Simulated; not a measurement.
# Magnetic state of MnCuAs from several starts

Wanted: the moments of MnCuAs and the energy of each order that was tried.

Calculated with an electronic-structure code; PBEsol; plane-wave spin-polarised DFT, collinear, default PAW files, self-consistent single point.

In doubt: warnings of the run leave room for a lower electronic state (steps 2, 4), so energies may not be the lowest and differences between runs may mislead.

**1. Set-up**

The structure is orthorhombic, space group Pnma (No. 62). The conventional cell has a = 6.619 Å, b = 3.858 Å, c = 7.305 Å, α = 90.00°, β = 90.00°, γ = 90.00°. Nearest to Mn lie 5 As at 2.61 to 2.78 Å and 3 Cu at 2.80 to 2.87 Å. Nearest to Cu lie 4 As at 2.46 to 2.52 Å and 2 Cu at 2.66 Å and 3 Mn at 2.80 to 2.87 Å. Nearest to As lie 4 Cu at 2.46 to 2.52 Å and 5 Mn at 2.61 to 2.78 Å. Farther neighbours are not listed.

**2. Run 1 (ferro ++++)**

The first start has every moment pointing the same way.

input.yaml

```yaml
crystal:
  lattice:
    - [6.6194588903, 0.0, 0.0]
    - [0.0, 3.85800336, 0.0]
    - [0.0, 0.0, 7.3049354103]
  atoms:
    - { symbol: Mn, position: [0.95839007, 0.75, 0.18632322], spin: 3.5 }
    - { symbol: Mn, position: [0.04160993, 0.25, 0.81367678], spin: 3.5 }
    - { symbol: Mn, position: [0.45839007, 0.75, 0.31367678], spin: 3.5 }
    - { symbol: Mn, position: [0.54160993, 0.25, 0.68632322], spin: 3.5 }
    - { symbol: Cu, position: [0.88016151, 0.75, 0.56237624] }
    - { symbol: Cu, position: [0.11983849, 0.25, 0.43762376] }
    - { symbol: Cu, position: [0.38016151, 0.75, 0.93762376] }
    - { symbol: Cu, position: [0.61983849, 0.25, 0.06237624] }
    - { symbol: As, position: [0.25567845, 0.75, 0.62054524] }
    - { symbol: As, position: [0.74432154, 0.25, 0.37945476] }
    - { symbol: As, position: [0.75567846, 0.75, 0.87945476] }
    - { symbol: As, position: [0.24432155, 0.25, 0.12054524] }
magnetization:
  spin_polarized: true
kpoints:
  mp_grid: { grid: [6, 10, 6] }
hamiltonian:
  xc: pbesol
scf:
  occupations: { method: fermi_dirac, width: 0.05 }
checkpoint:
  write: ground.run
  compress: false
  write_wavefunctions: false
  write_every: 100000
```

On the command line:

```bash
$ dft run input.yaml --threads 4 --pin off --max-ram 15360MiB --backend cpu --events-out ev --progress --plain --runs-dir out
```

Numbers of over 12 decimals in the logs are rounded to 6 here.

Output:

```text
Engine: dft, aarch64-unknown-linux-gnu
Pseudopotentials: kind: paw
Pseudopotential: Mn, paw, valence charge 15, recommended cutoff 420 eV (normal), Mn.paw
Pseudopotential: Cu, paw, valence charge 19, recommended cutoff 420 eV (normal), Cu.paw
Pseudopotential: As, paw, valence charge 15, recommended cutoff 420 eV (normal), As.paw
Functional definition: PBEsol
  exchange = pbesol_x
  correlation = pbesol_c
Crystal: 12 atoms, lattice volume = 186.553 Å³
Basis set: ecut = 420 eV, 3635 PW (Γ)
Bands: 126, of which v1, the nominal top of the filled ones, is band 98 counted from 1 (97 counted from 0)
Symmetry: 8 space group operations
Space group: Pnma (ITA 62), of the structure as read, at distance tolerance 5.7e-5 Å
Magnetic group: BNS 62.441 (UNI 539), of the structure as read, at distance tolerance 5.7e-5 Å
k-points: 96 of 360
Non-local potential: Mn, projectors of the file, l = 0: 3, l = 1: 2, l = 2: 3, l = 3: 1
Non-local potential: Cu, projectors of the file, l = 0: 3, l = 1: 2, l = 2: 3, l = 3: 1
Non-local potential: As, projectors of the file, l = 0: 2, l = 1: 2, l = 2: 3, l = 3: 1
PAW form: soft (Blöchl's): semilocal exchange-correlation on the pseudo side does not see the compensation charge
PAW frozen core: Mn, regenerated for the run's functional, and the local potential with it (the file was generated under x = pbe(κ = 0.804, μ = 0.219515), c = pbe(β = 0.066725))
PAW frozen core: Cu, regenerated for the run's functional, and the local potential with it (the file was generated under x = pbe(κ = 0.804, μ = 0.219515), c = pbe(β = 0.066725))
PAW frozen core: As, regenerated for the run's functional, and the local potential with it (the file was generated under x = pbe(κ = 0.804, μ = 0.219515), c = pbe(β = 0.066725))
PAW one-centre angular grid: Mn, 590 points (default); XC on 64 Gauss nodes
PAW one-centre angular grid: Cu, 590 points (default); XC on 64 Gauss nodes
PAW one-centre angular grid: As, 590 points (default); XC on 64 Gauss nodes
Initial density: superposition of atomic densities (chi_scale 0.1, normalization cell)
Starting moments: Σ|m| = 14 μB on 4 of 12 sites
Initial wavefunctions: pseudopotential atomic-orbital guess
Functional: x = pbesol(κ = 0.804, μ = 0.123457), c = pbesol(β = 0.046)
SCF iter   1: F=—  HF=-61084.846753 eV  |F-HF|=—  |Δ(HF+E_count)|=         —  Δρ=1.35e-1 (↑1.12e-1 ↓1.35e-1)  dr2=8.55e1  dr2_m=1.86e0  M=16.183 μB ∫|m|=16.452 μB  β_m=0.30  ethr=3.10e-3  ⟨swp⟩=4.5  Hψ=72815  notcnv=0  defer=832
Mixer restart at iter 1: flushing history
preconditioner: auto → Kerker (q_TF=auto, 2.751 Å⁻¹)  [metal: Δε(μ)=0.003 eV  Ē_g=7.163 eV  σ=0.050 eV  W_gap=0.02  n_scr=72 (ndim 8)  ℏωp=26.1 eV  f_vac=0.000  D(μ)=13.19/eV (n_scr^D=142)]
spin=Collinear: Kerker preconditioning applied to the charge; magnetization (m = ρ↑ − ρ↓) channel mixes plain (no charge-response kernel on spin).
SCF iter   2: F=—  HF=-61083.141244 eV  |F-HF|=—  |Δ(HF+E_count)|=    1.71e0  Δρ=4.68e-2 (↑4.29e-2 ↓4.68e-2)  dr2=4.09e0  dr2_m=1.07e0  M=16.304 μB ∫|m|=16.594 μB  β_m=0.27  ethr=3.10e-3  ⟨swp⟩=3.0  Hψ=58702  notcnv=0  defer=2579
SCF iter   3: F=—  HF=-61080.604169 eV  |F-HF|=—  |Δ(HF+E_count)|=    2.54e0  Δρ=2.49e-2 (↑2.49e-2 ↓2.05e-2)  dr2=1.34e0  dr2_m=6.46e-1  M=16.214 μB ∫|m|=16.534 μB  β_m=0.44  ethr=2.08e-3  ⟨swp⟩=2.3  Hψ=49294  notcnv=0  defer=2823
SCF iter   4: F=—  HF=-61080.826898 eV  |F-HF|=—  |Δ(HF+E_count)|=   2.23e-1  Δρ=1.02e-2 (↑1.02e-2 ↓9.34e-3)  dr2=8.52e-1  dr2_m=2.28e-2  M=16.018 μB ∫|m|=16.427 μB  β_m=0.53  ethr=6.85e-4  ⟨swp⟩=2.1  Hψ=35674  notcnv=0  defer=2803
SCF iter   5: F=—  HF=-61080.873998 eV  |F-HF|=—  |Δ(HF+E_count)|=   4.71e-2  Δρ=3.39e-3 (↑2.93e-3 ↓3.39e-3)  dr2=6.05e-2  dr2_m=2.22e-3  M=15.940 μB ∫|m|=16.387 μB  β_m=0.77  ethr=4.35e-4  ⟨swp⟩=2.0  Hψ=31899  notcnv=0  defer=2803
SCF iter   6: F=—  HF=-61080.885904 eV  |F-HF|=—  |Δ(HF+E_count)|=   1.19e-2  Δρ=2.94e-3 (↑2.81e-3 ↓2.94e-3)  dr2=2.54e-2  dr2_m=3.57e-3  M=15.994 μB ∫|m|=16.440 μB  β_m=0.76  ethr=3.09e-5  ⟨swp⟩=2.0  Hψ=37795  notcnv=0  defer=2819
SCF iter   7: F=—  HF=-61080.882620 eV  |F-HF|=—  |Δ(HF+E_count)|=   3.28e-3  Δρ=2.54e-3 (↑1.78e-3 ↓2.54e-3)  dr2=2.97e-2  dr2_m=3.27e-4  M=15.991 μB ∫|m|=16.441 μB  β_m=0.84  ethr=1.30e-5  ⟨swp⟩=2.8  Hψ=42376  notcnv=0  defer=2819
SCF iter   8: F=—  HF=-61080.881178 eV  |F-HF|=—  |Δ(HF+E_count)|=   1.44e-3  Δρ=6.60e-4 (↑5.24e-4 ↓6.60e-4)  dr2=2.00e-3  dr2_m=5.95e-5  M=16.013 μB ∫|m|=16.461 μB  β_m=0.80  ethr=1.30e-5  ⟨swp⟩=2.0  Hψ=29033  notcnv=0  defer=2819
SCF iter   9: F=—  HF=-61080.881020 eV  |F-HF|=—  |Δ(HF+E_count)|=   1.59e-4  Δρ=4.99e-4 (↑3.59e-4 ↓4.99e-4)  dr2=1.33e-3  dr2_m=1.09e-5  M=16.012 μB ∫|m|=16.460 μB  β_m=0.70  ethr=1.02e-6  ⟨swp⟩=1.5  Hψ=31295  notcnv=0  defer=2819
SCF iter  10: F=—  HF=-61080.880831 eV  |F-HF|=—  |Δ(HF+E_count)|=   1.89e-4  Δρ=1.24e-4 (↑7.21e-5 ↓1.24e-4)  dr2=6.20e-5  dr2_m=1.89e-6  M=16.011 μB ∫|m|=16.459 μB  β_m=0.77  ethr=6.78e-7  ⟨swp⟩=2.1  Hψ=29108  notcnv=0  defer=2819
SCF iter  11: F=—  HF=-61080.880844 eV  |F-HF|=—  |Δ(HF+E_count)|=   1.32e-5  Δρ=1.94e-5 (↑1.66e-5 ↓1.94e-5)  dr2=2.92e-6  dr2_m=8.73e-8  M=16.009 μB ∫|m|=16.457 μB  β_m=0.89  ethr=3.16e-8  ⟨swp⟩=2.4  Hψ=40808  notcnv=0  defer=2819
SCF iter  12: F=—  HF=-61080.880844 eV  |F-HF|=—  |Δ(HF+E_count)|=   3.08e-7  Δρ=2.47e-5 (↑2.44e-5 ↓2.47e-5)  dr2=3.88e-6  dr2_m=1.15e-8  M=16.009 μB ∫|m|=16.458 μB  β_m=0.89  ethr=1.49e-9  ⟨swp⟩=2.0  Hψ=32560  notcnv=0  defer=2819
SCF iter  13: F=—  HF=-61080.880844 eV  |F-HF|=—  |Δ(HF+E_count)|=   4.53e-7  Δρ=1.44e-5 (↑1.08e-5 ↓1.44e-5)  dr2=9.26e-7  dr2_m=1.63e-8  M=16.009 μB ∫|m|=16.458 μB  β_m=0.72  ethr=1.49e-9  ⟨swp⟩=2.0  Hψ=41534  notcnv=0  defer=2819
SCF iter  14: F=—  HF=-61080.880844 eV  |F-HF|=—  |Δ(HF+E_count)|=   1.59e-7  Δρ=2.20e-6 (↑1.60e-6 ↓2.20e-6)  dr2=3.50e-8  dr2_m=5.99e-10  M=16.009 μB ∫|m|=16.458 μB  β_m=0.86  ethr=4.73e-10  ⟨swp⟩=2.0  Hψ=29981  notcnv=0  defer=2819
SCF iter  15: F=-61080.880844 eV  HF=-61080.880844 eV  |F-HF|=1.48e-8  |Δ(HF+E_count)|=   1.54e-9  Δρ=1.39e-6 (↑1.13e-6 ↓1.39e-6)  dr2=1.32e-8  dr2_m=8.28e-11  M=16.009 μB ∫|m|=16.458 μB  ethr=1.78e-11  ⟨swp⟩=1.1  Hψ=55602  notcnv=0
SCF 1 converged in 15 iterations: F = -61080.880844 eV  dr2 = 1.32e-8
  greatest PAW one-centre occupation: 1.003 electrons in one spin orbital (limit 2), on the Mn atom at site 3 (counted from 0), in its partial waves of l = 1
WARN: an SCF from antiferromagnetic starting moments (3.80, -3.80, -3.80, 3.80, 0.00, 0.00, 0.00, 0.00, 0.00, 0.00, 0.00, 0.00 Bohr magnetons, atom by atom) was not made, by what the run has read of turns of its moments that order reads lower: the deck asks for what bars it, or types moments that do (magnetization.spin_polarized, in the input reference, names some of the keys), or the run goes by scf.lower_state_search: light, the default, which as a rule tries one only behind a close that has lost an order of both signs, or on which an open d or half-filled 4f shell of a PAW file has lost a moment that was set nearer to Hund's than to what is left; [rest of the remark cut]
SCF converged after 15 iterations
Magnetization: 16.0093 μB (106.0046 up, 89.9954 down)
Absolute magnetization: 16.4628 μB (∫|ρ↑−ρ↓|, with the PAW one-centre terms)
Spin contamination: 0.5535 ħ² per cell (⟨S²⟩ above its minimum at these occupations)
Per-site moments (μB) at R_I (Å): [(3.716557, 1.077687), (3.716557, 1.077687), (3.716557, 1.077687), (3.716557, 1.077687), (0.060950, 1.014109), (0.060950, 1.014109), (0.060950, 1.014109), (0.060950, 1.014109), (0.000812507, 1.014109), (0.000812507, 1.014109), (0.000812507, 1.014109), (0.000812507, 1.014109)]
Free energy (F): -61080.880844 eV
Harris-Foulkes:  -61080.880844 eV  (|F-HF|=1.48e-8)
Internal energy: -61080.819064 eV  (E = F + TS)
E sigma→0 (E₀):  -61080.849954 eV
Entropy (-TS):   -0.061779 eV (-5.148 meV/atom)
Fermi energy:    14.234396 eV
--- Per-component energies (eV) ---
  E_band       = -3410.275406
  E_kinetic    = 2819.267432
  E_local      = -32609.476277  (includes V_loc(G=0)·N_el)
  E_nonlocal   = -84.184051
  E_hartree    = 14968.146353
  E_xc         = -1111.558888
  E_vxc        = -1344.808797  (∫ρ·V_xc dr)
  E_paw        = -18797.130516  (= ΣΔE_a)
  E_vpaw       = -2127.373324  (= ΣTr[D̂ρ^β])
  E_aug_tail   = 0.000983  (compensation charges beyond the density's cutoff)
  E_ewald      = -26271.253225
  E_core_change = 5.369125  (= ΣΔE_core)
  E_smearing   = -0.061779  (= −TS)
  E_closure    = 0.000000  (closes the sum)
  Σ components = -61080.880844   (vs F -61080.880844, Δ=0.00e0)
```

Run time: 2.6 min. Hardware: 4 threads of Arm Neoverse V1, shared host; peak memory 3.1 GiB.

Site moment by atom:

```tsv
atom	site moment (μB)
Mn1	3.72
Mn2	3.72
Mn3	3.72
Mn4	3.72
Cu5	0.06
Cu6	0.06
Cu7	0.06
Cu8	0.06
As9	0.00
As10	0.00
As11	0.00
As12	0.00
```

The run ends ferromagnetic, with moments up to 3.72 μB.

**3. Start 2: antiferro +−−+**

Opposed moments come next; the k mesh has the same density, so that energies compare.

input.yaml: that of step 2 with these lines changed.

```diff
@@ -7,4 +7,4 @@
     - { symbol: Mn, position: [0.95839007, 0.75, 0.18632322], spin: 3.5 }
-    - { symbol: Mn, position: [0.04160993, 0.25, 0.81367678], spin: 3.5 }
-    - { symbol: Mn, position: [0.45839007, 0.75, 0.31367678], spin: 3.5 }
+    - { symbol: Mn, position: [0.04160993, 0.25, 0.81367678], spin: -3.5 }
+    - { symbol: Mn, position: [0.45839007, 0.75, 0.31367678], spin: -3.5 }
     - { symbol: Mn, position: [0.54160993, 0.25, 0.68632322], spin: 3.5 }
```

Output:

```text
[...]
Crystal: 12 atoms, lattice volume = 186.553 Å³
Basis set: ecut = 420 eV, 3635 PW (Γ)
Bands: 126, of which v1, the nominal top of the filled ones, is band 98 counted from 1 (97 counted from 0)
Symmetry: 4 space group operations
[...]
k-points: 96 of 360 (time reversal used)
[...]
Starting moments: Σ|m| = 14 μB on 4 of 12 sites
Starting magnetic order: antiferromagnet; an inversion exchanges its spin sublattices: spin-degenerate at every k-point
[...]
SCF iter   1: F=—  HF=-61085.499558 eV  |F-HF|=—  |Δ(HF+E_count)|=         —  Δρ=1.19e-1 (↑1.19e-1 ↓1.19e-1)  dr2=7.87e1  dr2_m=1.51e0  M=0.000 μB ∫|m|=15.984 μB  β_m=0.30  ethr=3.10e-3  ⟨swp⟩=4.1  Hψ=72981  notcnv=0  defer=1200
[...]
SCF iter  16: F=-61081.673363 eV  HF=-61081.673363 eV  |F-HF|=8.88e-9  |Δ(HF+E_count)|=   4.86e-8  Δρ=1.11e-6 (↑1.09e-6 ↓1.11e-6)  dr2=8.45e-9  dr2_m=6.67e-11  M=0.000 μB ∫|m|=16.455 μB  ethr=4.90e-11  ⟨swp⟩=1.0  Hψ=67827  notcnv=0
SCF 1 converged in 16 iterations: F = -61081.673363 eV  dr2 = 8.45e-9
[...]
SCF converged after 16 iterations
Magnetization: 0.0000 μB (98.0000 up, 98.0000 down)
Absolute magnetization: 16.5572 μB (∫|ρ↑−ρ↓|, with the PAW one-centre terms)
[...]
Per-site moments (μB) at R_I (Å): [(3.735113, 1.077687), (-3.735113, 1.077687), (-3.735113, 1.077687), (3.735113, 1.077687), (0.00314447, 1.014109), (-0.00314463, 1.014109), (-0.00314463, 1.014109), (0.00314447, 1.014109), (0.010901, 1.014109), (-0.010902, 1.014109), (-0.010902, 1.014109), (0.010901, 1.014109)]
Free energy (F): -61081.673363 eV
[...]
Internal energy: -61081.658484 eV  (E = F + TS)
E sigma→0 (E₀):  -61081.665923 eV
Entropy (-TS):   -0.014879 eV (-1.240 meV/atom)
Fermi energy:    14.294250 eV
[...]
```

Wall time 5.7 min (4 threads); peak memory 3.1 GiB; 22 min of CPU time.

Site moment by atom:

```tsv
atom	site moment (μB)
Mn1	3.74
Mn2	-3.74
Mn3	-3.74
Mn4	3.74
Cu5	0.00
Cu6	0.00
Cu7	0.00
Cu8	0.00
As9	0.01
As10	-0.01
As11	-0.01
As12	0.01
```

The run ends antiferromagnetic, with moments up to 3.74 μB, 66.0 meV an atom below the first run in free energy.

**4. Start 3: antiferro q=(0,0,1/2) +−+−+−−+**

Wavevectors q are in fractions of the reciprocal vectors of the first cell as typed.

This order needs a doubled cell of 24 atoms.

input.yaml

```yaml
crystal:
  lattice:
    - [6.6194588903, 0.0, 0.0]
    - [0.0, 3.85800336, 0.0]
    - [0.0, 0.0, 14.6098708206]
  atoms:
    - { symbol: Mn, position: [0.95839007, 0.75, 0.09316161], spin: 3.5 }
    - { symbol: Mn, position: [0.95839007, 0.75, 0.59316161], spin: -3.5 }
    - { symbol: Mn, position: [0.04160993, 0.25, 0.40683839], spin: 3.5 }
    - { symbol: Mn, position: [0.04160993, 0.25, 0.90683839], spin: -3.5 }
    - { symbol: Mn, position: [0.45839007, 0.75, 0.15683839], spin: 3.5 }
    - { symbol: Mn, position: [0.45839007, 0.75, 0.65683839], spin: -3.5 }
    - { symbol: Mn, position: [0.54160993, 0.25, 0.34316161], spin: -3.5 }
    - { symbol: Mn, position: [0.54160993, 0.25, 0.84316161], spin: 3.5 }
    - { symbol: Cu, position: [0.88016151, 0.75, 0.28118812] }
    - { symbol: Cu, position: [0.88016151, 0.75, 0.78118812] }
    - { symbol: Cu, position: [0.11983849, 0.25, 0.21881188] }
    - { symbol: Cu, position: [0.11983849, 0.25, 0.71881188] }
    - { symbol: Cu, position: [0.38016151, 0.75, 0.46881188] }
    - { symbol: Cu, position: [0.38016151, 0.75, 0.96881188] }
    - { symbol: Cu, position: [0.61983849, 0.25, 0.03118812] }
    - { symbol: Cu, position: [0.61983849, 0.25, 0.53118812] }
    - { symbol: As, position: [0.25567845, 0.75, 0.31027262] }
    - { symbol: As, position: [0.25567845, 0.75, 0.81027262] }
    - { symbol: As, position: [0.74432154, 0.25, 0.18972738] }
    - { symbol: As, position: [0.74432154, 0.25, 0.68972738] }
    - { symbol: As, position: [0.75567846, 0.75, 0.43972738] }
    - { symbol: As, position: [0.75567846, 0.75, 0.93972738] }
    - { symbol: As, position: [0.24432155, 0.25, 0.06027262] }
    - { symbol: As, position: [0.24432155, 0.25, 0.56027262] }
magnetization:
  spin_polarized: true
kpoints:
  mp_grid: { grid: [6, 10, 3] }
hamiltonian:
  xc: pbesol
scf:
  occupations: { method: fermi_dirac, width: 0.05 }
checkpoint:
  write: ground.run
  compress: false
  write_wavefunctions: false
  write_every: 100000
```

Output:

```text
[...]
Crystal: 24 atoms, lattice volume = 373.105 Å³
Basis set: ecut = 420 eV, 7295 PW (Γ)
Bands: 252, of which v1, the nominal top of the filled ones, is band 196 counted from 1 (195 counted from 0)
Symmetry: 4 space group operations
[...]
k-points: 48 of 180 (time reversal used)
[...]
Starting moments: Σ|m| = 28 μB on 8 of 24 sites
[...]
Free energy (F): -122163.026229 eV
[...]
Internal energy: -122162.984440 eV  (E = F + TS)
E sigma→0 (E₀):  -122163.005335 eV
Entropy (-TS):   -0.041790 eV (-1.741 meV/atom)
Fermi energy:    14.268103 eV
[...]
[key lines of the parts left out:]
SCF converged after 16 iterations
Magnetization: 0.0000 μB (196.0000 up, 196.0000 down)
```

Elapsed: 8.4 min, on 4 threads; peak memory 5.7 GiB; 34 min of CPU time.

Site moment by atom:

```tsv
atom	site moment (μB)
Mn1	3.79
Mn2	-3.79
Mn3	3.70
Mn4	-3.70
Mn5	3.79
Mn6	-3.79
Mn7	-3.70
Mn8	3.70
Cu9	0.03
Cu10	-0.03
Cu11	0.05
Cu12	-0.05
Cu13	-0.03
Cu14	0.03
Cu15	0.05
Cu16	-0.05
As17	0.01
As18	-0.01
As19	0.03
As20	-0.03
As21	-0.01
As22	0.01
As23	0.03
As24	-0.03
```

The run ends antiferromagnetic, with moments up to 3.79 μB, 52.7 meV an atom below the first run in free energy.

(Continued in part 2 of 2.)

[Logs and program files are shortened in this print: banners, set-up blocks, solver, clock and traceback lines can be left out without a mark of their own.]

[Logs are printed without paths, hosts, clocks, repeated set-up lines and the standing remarks that a program may print on its own settings, such as how far it seeks lower states.]

[Hosts, paths, dates, database ids (printed as entryN), source tags and the programs' standing remarks are cut or masked in the printed files.]

[Where a cell is said to come from a database of computed structures, the database is the Materials Project.]
